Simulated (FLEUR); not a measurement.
# Collinear magnetic orders of TmBrO monolayer with FLEUR, part 3 of 3

Aim: find out whether TmBrO monolayer carries moments, and which collinear order costs least.

FLEUR MaX-R8.1; PBE with U = 3.6 eV on Tm f; all-electron FLAPW film, Dirac cores, scalar-relativistic bands. The settings are cheaper than careful work needs.

So far. Step 3 (Start 2: antiferro +-): It lies 1.23 meV a seeded atom under the first start, and its largest moment is 1.97 μB against 1.97 μB. Step 4 (Run 3 (no spin polarisation)): It lies 1754 meV a seeded atom over the first start.

### 5. A faulty input

Level of this step: PBE with U = 3.6 eV on Tm f; all-electron FLAPW film, Dirac cores, scalar-relativistic bands with spin-orbit coupling (FLEUR).

An input with a fault is tried, to see how the program answers.

inp.xml reads:

```
<?xml version="1.0" encoding="UTF-8" standalone="no"?>
<fleurInput fleurInputVersion="0.39">
   <comment>
      TmBrO
   </comment>
   <calculationSetup>
      <cutoffs Kmax="4.26" Gmax="12.8" GmaxXC="12.8" numbands="0"/>
      <scfLoop itmax="75" minDistance="0.0001" maxIterBroyd="15" imix="Anderson" alpha="0.1" precondParam="0.0" spinf="2.0" sdNocoIR="T"/>
      <coreElectrons ctail="T" frcor="F" kcrel="0" coretail_lmax="0"/>
      <xcFunctional name="pbe" relativisticCorrections="F"/>
      <magnetism jspins="2"/>
      <soc l_soc="T" theta="0.37" phi="0.11" spav="F"/>
      <expertModes spex="0" secvar="F"/>
      <geometryOptimization l_f="F" forcealpha="1.0" forcemix="BFGS" epsdisp="0.00001" epsforce="0.00001"/>
      <ldaU l_linMix="F" mixParam="0.05" spinf="1.0"/>
   </calculationSetup>
   <cell>
      <bzIntegration valenceElectrons="72.0" mode="hist" fermiSmearingEnergy="0.00293995">
         <kPointListSelection listName="default-1"/>
         <xi:include xmlns:xi="http://www.w3.org/2001/XInclude" href="kpts.xml"> </xi:include>
      </bzIntegration>
      <xi:include xmlns:xi="http://www.w3.org/2001/XInclude" href="sym.xml"> </xi:include>
      <filmLattice scale="1.0" dVac="16.82" dTilda="19.32">
         <bravaisMatrixFilm>
            <row-1>    7.1140629686691597     0.0000000000000000</row-1>
            <row-2>    0.0000000000000000     7.1140629686691597</row-2>
         </bravaisMatrixFilm>
         <vacuumEnergyParameters vacuum="1" spinUp="-.25" spinDown="-.25"/>
      </filmLattice>
   </cell>
   <atomSpecies>
      <species name="Thulium (T2.002" element="Tm" atomicNumber="69">
         <mtSphere radius="2.5" gridPoints="827" logIncrement="0.016"/>
         <atomicCutoffs lmax="10" lnonsphr="8"/>
         <electronConfig flipSpins="F">
            <coreConfig>(1s1/2) (2s1/2) (2p1/2) (2p3/2) (3s1/2) (3p1/2) (3p3/2) (4s1/2) (3d3/2) (3d5/2) (4p1/2) (4p3/2) (4d3/2) (4d5/2)</coreConfig>
            <valenceConfig>(5s1/2) (5p1/2) (5p3/2) (6s1/2) (4f5/2) (4f7/2)</valenceConfig>
            <stateOccupation state="(4f5/2)" spinUp="3.0" spinDown="2.5714285714286"/>
            <stateOccupation state="(4f7/2)" spinUp="4.0" spinDown="3.4285714285714"/>
         </electronConfig>
         <energyParameters s="6" p="6" d="5" f="4"/>
         <ldaU l="3" U="3.6" J="0.0" l_amf="F"/>
         <lo type="SCLO" l="0" n="5" eDeriv="0"/>
         <lo type="SCLO" l="1" n="5" eDeriv="0"/>
      </species>
      <species name="Bromine (Br)" element="Br" atomicNumber="35">
         <mtSphere radius="2.8" gridPoints="925" logIncrement="0.014"/>
         <atomicCutoffs lmax="10" lnonsphr="8"/>
         <electronConfig flipSpins="F">
            <coreConfig>(1s1/2) (2s1/2) (2p1/2) (2p3/2) (3s1/2) (3p1/2) (3p3/2) (3d3/2) (3d5/2)</coreConfig>
            <valenceConfig>(4s1/2) (4p1/2) (4p3/2)</valenceConfig>
            <stateOccupation state="(4p1/2)" spinUp="0.833333" spinDown="0.833333"/>
            <stateOccupation state="(4p3/2)" spinUp="1.666667" spinDown="1.666667"/>
         </electronConfig>
         <energyParameters s="4" p="4" d="4" f="4"/>
      </species>
      <species name="Oxygen (O)" element="O" atomicNumber="8">
         <mtSphere radius="1.41" gridPoints="467" logIncrement="0.023"/>
         <atomicCutoffs lmax="6" lnonsphr="4"/>
         <electronConfig flipSpins="F">
            <coreConfig>(1s1/2)</coreConfig>
            <valenceConfig>(2s1/2) (2p1/2) (2p3/2)</valenceConfig>
            <stateOccupation state="(2p1/2)" spinUp="0.666667" spinDown="0.666667"/>
            <stateOccupation state="(2p3/2)" spinUp="1.333333" spinDown="1.333333"/>
         </electronConfig>
         <energyParameters s="2" p="2" d="3" f="4"/>
      </species>
   </atomSpecies>
   <atomGroups>
      <atomGroup species="Thulium (T2.002">
         <filmPos label="                   1">-1.000/4.000 1.000/4.000 2.0799133658</filmPos>
         <filmPos label="                   2">1.000/4.000 -1.000/4.000 -2.0799133658</filmPos>
         <force calculate="T" relaxXYZ="TTT"/>
      </atomGroup>
      <atomGroup species="Bromine (Br)">
         <filmPos label="                   3">1.000/4.000 -1.000/4.000 5.2086020271</filmPos>
         <filmPos label="                   6">-1.000/4.000 1.000/4.000 -5.2086020271</filmPos>
         <force calculate="T" relaxXYZ="TTT"/>
      </atomGroup>
      <atomGroup species="Oxygen (O)">
         <filmPos label="                   4">-1.000/4.000 -1.000/4.000 .0000000000</filmPos>
         <filmPos label="                   5">1.000/4.000 1.000/4.000 .0000000000</filmPos>
         <force calculate="T" relaxXYZ="TTT"/>
      </atomGroup>
   </atomGroups>
   <output dos="F" band="F" slice="F">
      <bandDOS minEnergy="-.5*Htr" maxEnergy="0.5*Htr" sigma="0.015" storeEVData="T"/>
      <plotting iplot="0" polar="F">
         <plot TwoD="T" vec1="  1.0  0.0  0.0" vec2="  0.0  1.0  0.0" vec3="  0.0  0.0  1.0" zero="  0.0  0.0 -0.5" file="plot"/>
      </plotting>
      <moessbauerParams electricFieldGradient="F" isomerShift="F" coreHyperfine="F" valenceHyperfine="F"/>
   </output>
</fleurInput>
```

crystal.txt reads:

```
TmBrO
&input film=T cartesian=F /
3.76460000000  0.00000000000  0.00000000000
0.00000000000  3.76460000000  0.00000000000
0.00000000000  0.00000000000  1.00000000000
1.8897261246
1.0 1.0 1.0

6
69 0.00000000000  0.50000000000  2.07991336585 : 2.002
69 0.50000000000  0.00000000000  -2.07991336585 : 2.002
35 0.50000000000  0.00000000000  5.20860202713
8 0.00000000000  0.00000000000  0.00000000000
8 0.50000000000  0.50000000000  0.00000000000
35 0.00000000000  0.50000000000  -5.20860202713

&kpt div1=4 div2=4 div3=1 gamma=T /
```

Run with:

```console
> OMP_NUM_THREADS=1 inpgen -f crystal.txt > inpgen.log  # inp.xml is then edited as shown
> OMP_NUM_THREADS=2 mpirun -n 2 fleur_MPI > fleur.log
```

The program printed:

```text
Welcome to FLEUR        (www.flapw.de)
      MaX-Release 8.1          (www.max-centre.eu)
************FLEUR-Warning*****************
Error message: Symmetry operations incompatible with spin quantization axis are present.
Error occurred in subroutine: check_input_switches
Hint: Recreate the input with inpgen while l_soc=T is set, so that the symmetry is reduced accordingly, or use the '-nosym' command line option of inpgen.
Error from PE:0/2
*****************************************
Warnings not ignored. To make the warning nonfatal create a file 'JUDFT_WARN_ONLY' in the working directory or start FLEUR with the -warn_only command line option.
Memory (rank 0): 0.031 GB (peak 0.029 GB)
```

It took 2.6 s on 2 MPI ranks of AMD EPYC 9R45, shared host; peak memory 0.08 GiB.

The run ended with an error.

The program's message: “Symmetry operations incompatible with spin quantization axis are present.”

The fault in the input: spin-orbit coupling along an axis that the symmetry forbids.

The symmetry operations must keep the spin axis; inpgen finds them when the axis is given by &soc.

### 6. Ranking

Free energies are divided by the number of seeded atoms.

Orders:

```csv
start,final state,typed order kept,energy over the lowest (meV a seeded atom),largest sphere moment (μB),net moment (μB a primitive cell),mesh matched,CPU time (s)
ferro ++,ferromagnetic,yes,1.227,1.971,4,yes,197.1
antiferro +-,antiferromagnetic,yes,0,1.968,0,yes,444.3
no spin polarisation,non-magnetic,-,1755,0,0,yes,98.94
```

### 7. Spin–orbit coupling, moments along z

Spin–orbit coupling ties the spins to the lattice and lets orbital moments form.

A new self-consistent run of the start antiferro +-, with the moments along z. Here n_mmp_mat seeds f states of whole m by Hund's three rules.

inp.xml reads:

```
<?xml version="1.0" encoding="UTF-8" standalone="no"?>
<fleurInput fleurInputVersion="0.39">
   <comment>
      TmBrO
   </comment>
   <calculationSetup>
      <cutoffs Kmax="4.26" Gmax="12.8" GmaxXC="12.8" numbands="192"/>
      <scfLoop itmax="130" minDistance="0.0001" maxIterBroyd="15" imix="Anderson" alpha="0.1" precondParam="0.0" spinf="2.0" sdNocoIR="T"/>
      <coreElectrons ctail="T" frcor="F" kcrel="0" coretail_lmax="0"/>
      <xcFunctional name="pbe" relativisticCorrections="F"/>
      <magnetism jspins="2"/>
      <soc l_soc="T" theta="0.0" phi="0.0" spav="F"/>
      <expertModes spex="0" secvar="F"/>
      <geometryOptimization l_f="F" forcealpha="1.0" forcemix="BFGS" epsdisp="0.00001" epsforce="0.00001"/>
      <ldaU l_linMix="F" mixParam="0.05" spinf="1.0"/>
   </calculationSetup>
   <cell>
      <bzIntegration valenceElectrons="72.0" mode="hist" fermiSmearingEnergy="0.00293995">
         <kPointListSelection listName="default-1"/>
         <xi:include xmlns:xi="http://www.w3.org/2001/XInclude" href="kpts.xml"> </xi:include>
      </bzIntegration>
      <xi:include xmlns:xi="http://www.w3.org/2001/XInclude" href="sym.xml"> </xi:include>
      <filmLattice scale="1.0" dVac="16.82" dTilda="19.32">
         <bravaisMatrixFilm>
            <row-1>    7.1140629686691597     0.0000000000000000</row-1>
            <row-2>    0.0000000000000000     7.1140629686691597</row-2>
         </bravaisMatrixFilm>
         <vacuumEnergyParameters vacuum="1" spinUp="-.25" spinDown="-.25"/>
         <vacuumEnergyParameters vacuum="2" spinUp="-.25" spinDown="-.25"/>
      </filmLattice>
   </cell>
   <atomSpecies>
      <species name="Thulium (T2.002" element="Tm" atomicNumber="69">
         <mtSphere radius="2.5" gridPoints="827" logIncrement="0.016"/>
         <atomicCutoffs lmax="10" lnonsphr="8"/>
         <electronConfig flipSpins="F">
            <coreConfig>(1s1/2) (2s1/2) (2p1/2) (2p3/2) (3s1/2) (3p1/2) (3p3/2) (4s1/2) (3d3/2) (3d5/2) (4p1/2) (4p3/2) (4d3/2) (4d5/2)</coreConfig>
            <valenceConfig>(5s1/2) (5p1/2) (5p3/2) (6s1/2) (4f5/2) (4f7/2)</valenceConfig>
            <stateOccupation state="(4f5/2)" spinUp="3.0" spinDown="2.5714285714286"/>
            <stateOccupation state="(4f7/2)" spinUp="4.0" spinDown="3.4285714285714"/>
         </electronConfig>
         <energyParameters s="6" p="6" d="5" f="4"/>
         <ldaU l="3" U="3.6" J="0.0" l_amf="F"/>
         <lo type="SCLO" l="0" n="5" eDeriv="0"/>
         <lo type="SCLO" l="1" n="5" eDeriv="0"/>
      </species>
      <species name="Thulium (T-2.002" element="Tm" atomicNumber="69">
         <mtSphere radius="2.5" gridPoints="827" logIncrement="0.016"/>
         <atomicCutoffs lmax="10" lnonsphr="8"/>
         <electronConfig flipSpins="F">
            <coreConfig>(1s1/2) (2s1/2) (2p1/2) (2p3/2) (3s1/2) (3p1/2) (3p3/2) (4s1/2) (3d3/2) (3d5/2) (4p1/2) (4p3/2) (4d3/2) (4d5/2)</coreConfig>
            <valenceConfig>(5s1/2) (5p1/2) (5p3/2) (6s1/2) (4f5/2) (4f7/2)</valenceConfig>
            <stateOccupation state="(4f5/2)" spinUp="2.5714285714286" spinDown="3.0"/>
            <stateOccupation state="(4f7/2)" spinUp="3.4285714285714" spinDown="4.0"/>
         </electronConfig>
         <energyParameters s="6" p="6" d="5" f="4"/>
         <ldaU l="3" U="3.6" J="0.0" l_amf="F"/>
         <lo type="SCLO" l="0" n="5" eDeriv="0"/>
         <lo type="SCLO" l="1" n="5" eDeriv="0"/>
      </species>
      <species name="Bromine (Br)" element="Br" atomicNumber="35">
         <mtSphere radius="2.8" gridPoints="925" logIncrement="0.014"/>
         <atomicCutoffs lmax="10" lnonsphr="8"/>
         <electronConfig flipSpins="F">
            <coreConfig>(1s1/2) (2s1/2) (2p1/2) (2p3/2) (3s1/2) (3p1/2) (3p3/2) (3d3/2) (3d5/2)</coreConfig>
            <valenceConfig>(4s1/2) (4p1/2) (4p3/2)</valenceConfig>
            <stateOccupation state="(4p1/2)" spinUp="0.833333" spinDown="0.833333"/>
            <stateOccupation state="(4p3/2)" spinUp="1.666667" spinDown="1.666667"/>
         </electronConfig>
         <energyParameters s="4" p="4" d="4" f="4"/>
      </species>
      <species name="Oxygen (O)" element="O" atomicNumber="8">
         <mtSphere radius="1.41" gridPoints="467" logIncrement="0.023"/>
         <atomicCutoffs lmax="6" lnonsphr="4"/>
         <electronConfig flipSpins="F">
            <coreConfig>(1s1/2)</coreConfig>
            <valenceConfig>(2s1/2) (2p1/2) (2p3/2)</valenceConfig>
            <stateOccupation state="(2p1/2)" spinUp="0.666667" spinDown="0.666667"/>
            <stateOccupation state="(2p3/2)" spinUp="1.333333" spinDown="1.333333"/>
         </electronConfig>
         <energyParameters s="2" p="2" d="3" f="4"/>
      </species>
   </atomSpecies>
   <atomGroups>
      <atomGroup species="Thulium (T2.002">
         <filmPos label="                   1">.0000000000 1.000/2.000 2.0799133658</filmPos>
         <force calculate="T" relaxXYZ="TTT"/>
      </atomGroup>
      <atomGroup species="Thulium (T-2.002">
         <filmPos label="                   2">1.000/2.000 .0000000000 -2.0799133658</filmPos>
         <force calculate="T" relaxXYZ="TTT"/>
      </atomGroup>
      <atomGroup species="Bromine (Br)">
         <filmPos label="                   3">1.000/2.000 .0000000000 5.2086020271</filmPos>
         <force calculate="T" relaxXYZ="TTT"/>
      </atomGroup>
      <atomGroup species="Oxygen (O)">
         <filmPos label="                   4">.0000000000 .0000000000 .0000000000</filmPos>
         <filmPos label="                   5">1.000/2.000 1.000/2.000 .0000000000</filmPos>
         <force calculate="T" relaxXYZ="TTT"/>
      </atomGroup>
      <atomGroup species="Bromine (Br)">
         <filmPos label="                   6">.0000000000 1.000/2.000 -5.2086020271</filmPos>
         <force calculate="T" relaxXYZ="TTT"/>
      </atomGroup>
   </atomGroups>
   <output dos="F" band="F" slice="F">
      <bandDOS minEnergy="-.5*Htr" maxEnergy="0.5*Htr" sigma="0.015" storeEVData="T"/>
      <plotting iplot="0" polar="F">
         <plot TwoD="T" vec1="  1.0  0.0  0.0" vec2="  0.0  1.0  0.0" vec3="  0.0  0.0  1.0" zero="  0.0  0.0 -0.5" file="plot"/>
      </plotting>
      <moessbauerParams electricFieldGradient="F" isomerShift="F" coreHyperfine="F" valenceHyperfine="F"/>
   </output>
</fleurInput>
```

crystal.txt reads:

```
TmBrO
&input film=T cartesian=F /
3.76460000000  0.00000000000  0.00000000000
0.00000000000  3.76460000000  0.00000000000
0.00000000000  0.00000000000  1.00000000000
1.8897261246
1.0 1.0 1.0

6
69 0.00000000000  0.50000000000  2.07991336585 : 2.002
69 0.50000000000  0.00000000000  -2.07991336585 : -2.002
35 0.50000000000  0.00000000000  5.20860202713
8 0.00000000000  0.00000000000  0.00000000000
8 0.50000000000  0.50000000000  0.00000000000
35 0.00000000000  0.50000000000  -5.20860202713

&soc 0.0000000 0.0000000 /
&kpt div1=4 div2=4 div3=1 gamma=T /
```

The program printed:

```text
[banner, memory and clock lines left out]
Welcome to FLEUR        (www.flapw.de)
      MaX-Release 8.1          (www.max-centre.eu)

 ========== k-point set info ==========
 Selected k-point list: default-1
 k-point list type: mesh
 4 x 4 x 1
 Number of k points: 6

 [... set-up left out ...]
 Iteration:     1   Distance:      39.44920145 me/bohr^3
 Iteration:     2   Distance:      29.51361350 me/bohr^3
 Iteration:     3   Distance:      24.18263230 me/bohr^3
 Iteration:     4   Distance:      34.10374608 me/bohr^3
 Iteration:     5   Distance:      15.88527178 me/bohr^3
 Iteration:     6   Distance:       8.92802852 me/bohr^3
 Iteration:     7   Distance:      24.51969524 me/bohr^3
 Iteration:     8   Distance:      25.17027052 me/bohr^3
 Iteration:     9   Distance:       4.16608750 me/bohr^3
 Iteration:    10   Distance:       2.50387683 me/bohr^3
[... 39 iterations left out ...]
 Iteration:    50   Distance:       0.00433488 me/bohr^3
 Iteration:    51   Distance:       0.00307969 me/bohr^3
 Iteration:    52   Distance:       0.00182553 me/bohr^3
 Iteration:    53   Distance:       0.00177430 me/bohr^3
 Iteration:    54   Distance:       0.00220522 me/bohr^3
 Iteration:    55   Distance:       0.00098305 me/bohr^3
 Iteration:    56   Distance:       0.00026917 me/bohr^3
 Iteration:    57   Distance:       0.00017430 me/bohr^3
 Iteration:    58   Distance:       0.00015386 me/bohr^3
 Iteration:    59   Distance:       0.00009961 me/bohr^3

 ********************************************************************
 Run finished successfully
 Stop message:
   all done
 ********************************************************************

--- out.xml (last complete iteration) ---
<iteration numberForCurrentRun="   59" overallNumber="   59">
         [... left out ...]
         <bandgap value="0.5318661092" units="eV"/>
         <sumValenceSingleParticleEnergies value="-45.0675865317" units="Htr"/>
         <FermiEnergy value="-0.2546491749" units="Htr"/>
         [... left out ...]
         <magneticMomentsInMTSpheres units="muBohr">
            <globalMagMoment atomType="1" vec="0.00000   0.00000   1.89515"/>
            <globalMagMoment atomType="2" vec="0.00000   0.00000  -1.89515"/>
            <globalMagMoment atomType="3" vec="0.00000   0.00000  -0.00115"/>
            <globalMagMoment atomType="4" vec="0.00000   0.00000   0.00000"/>
            <globalMagMoment atomType="5" vec="0.00000   0.00000   0.00115"/>
         </magneticMomentsInMTSpheres>
         <orbitalMomentsInMTSpheres units="muBohr">
            <globalMagMoment atomType="1" vec="0.00000   0.00000   4.52282"/>
            <globalMagMoment atomType="2" vec="0.00000   0.00000  -4.52281"/>
            <globalMagMoment atomType="3" vec="0.00000   0.00000  -0.00612"/>
            <globalMagMoment atomType="4" vec="0.00000   0.00000   0.00000"/>
            <globalMagMoment atomType="5" vec="0.00000   0.00000   0.00612"/>
         </orbitalMomentsInMTSpheres>
         [... left out ...]
         <totalEnergy value="   -32528.5305448665" units="Htr">
            <sumOfEigenvalues value="   -19839.4466544904">
               <coreElectrons value="-19794.3790679587"/>
               <valenceElectrons value="-45.0675865317"/>
            </sumOfEigenvalues>
         [... left out ...]
            <freeEnergy value="-32528.5311669733"/>
            <extrapolationTo0K value="-32528.5308559199"/>
         </totalEnergy>
         [... left out ...]
         <ldaUDensityMatrixConvergence>
            <distance spin="1" distance="0.000005"/>
            <distance spin="2" distance="0.000006"/>
         </ldaUDensityMatrixConvergence>
         <densityConvergence units="me/bohr^3">
            <chargeDensity spin="1" distance="0.0000536010"/>
            <chargeDensity spin="2" distance="0.0000686038"/>
            <overallChargeDensity distance="0.0000723681"/>
            <spinDensity distance="0.0000996089"/>
         </densityConvergence>
      </iteration>
```

Run time: 9.1 min. Hardware: 2 MPI ranks; peak memory 0.64 GiB; 20 min of CPU time.

Spin moment in the muffin-tin sphere by atom:

```csv
atom,spin moment in the muffin-tin sphere (μB)
Tm1,1.90
Tm2,-1.90
Br3,0.00
O4,0.00
O5,0.00
Br6,0.00
```

Read from the output:

| Item | Value |
| --- | --- |
| free energy | -885146.4256 eV |
| program's band gap on this mesh (in a metal only a level spacing) | 0.5319 eV |
| magnetization | 0 μB |
| final state | antiferromagnetic |
| orbital moment along the spin | 4.523 μB |

Orbital moment in the sphere, along the spin axis by atom:

```csv
atom,"orbital moment in the sphere, along the spin axis (μB)"
Tm1,4.52
Tm2,-4.52
Br3,-0.01
O4,0.00
O5,0.00
Br6,0.01
```

### 8. Results

* lowest state found: antiferromagnetic (typed antiferro +-)
* largest site spin moment: 1.97 μB
* next finished state: ferromagnetic, 1.23 meV a seeded atom higher
* spinless run over the lowest (under a U no clean measure of the moments): 1755 meV a seeded atom
* orbital moment on the atom of largest spin, along its spin (spin–orbit run): 4.52 μB
* spin plus orbital moment: Tm 6.42 μB

**Reading.** The lowest state found is antiferromagnetic, reached from the start antiferro +-, with moments up to 1.97 μB. The two lowest states lie so close that the mesh, the functional or spin–orbit coupling could swap them. Under a U a spinless run can be left with part-filled orbitals, which the U penalises, or fall into a low-spin state, so its energy is no clean measure of what the moments gain. The orbital moment is parallel to the spin, as Hund's third rule has it for a shell over half filled. The f shell was seeded by Hund's rules, so the run need not end in the lowest state; crystal-field states that mix several m can carry less. Only 3 starts were tried; other patterns of signs, canted and longer-period orders were not. Open f shells have many stationary orbital fillings, so the state need not be the lowest, and spin-only moments miss the orbital part.

[Logs and program files are shortened in this print: banners, set-up blocks, solver, clock and traceback lines can be left out without a mark of their own.]

[Logs are printed without paths, hosts, clocks, repeated set-up lines and the standing remarks that a program may print on its own settings, such as how far it seeks lower states.]

[Hosts, paths, dates, database ids (printed as entryN), source tags and the programs' standing remarks are cut or masked in the printed files.]

[Where a cell is said to come from a database of computed structures, the database is the Materials Project.]
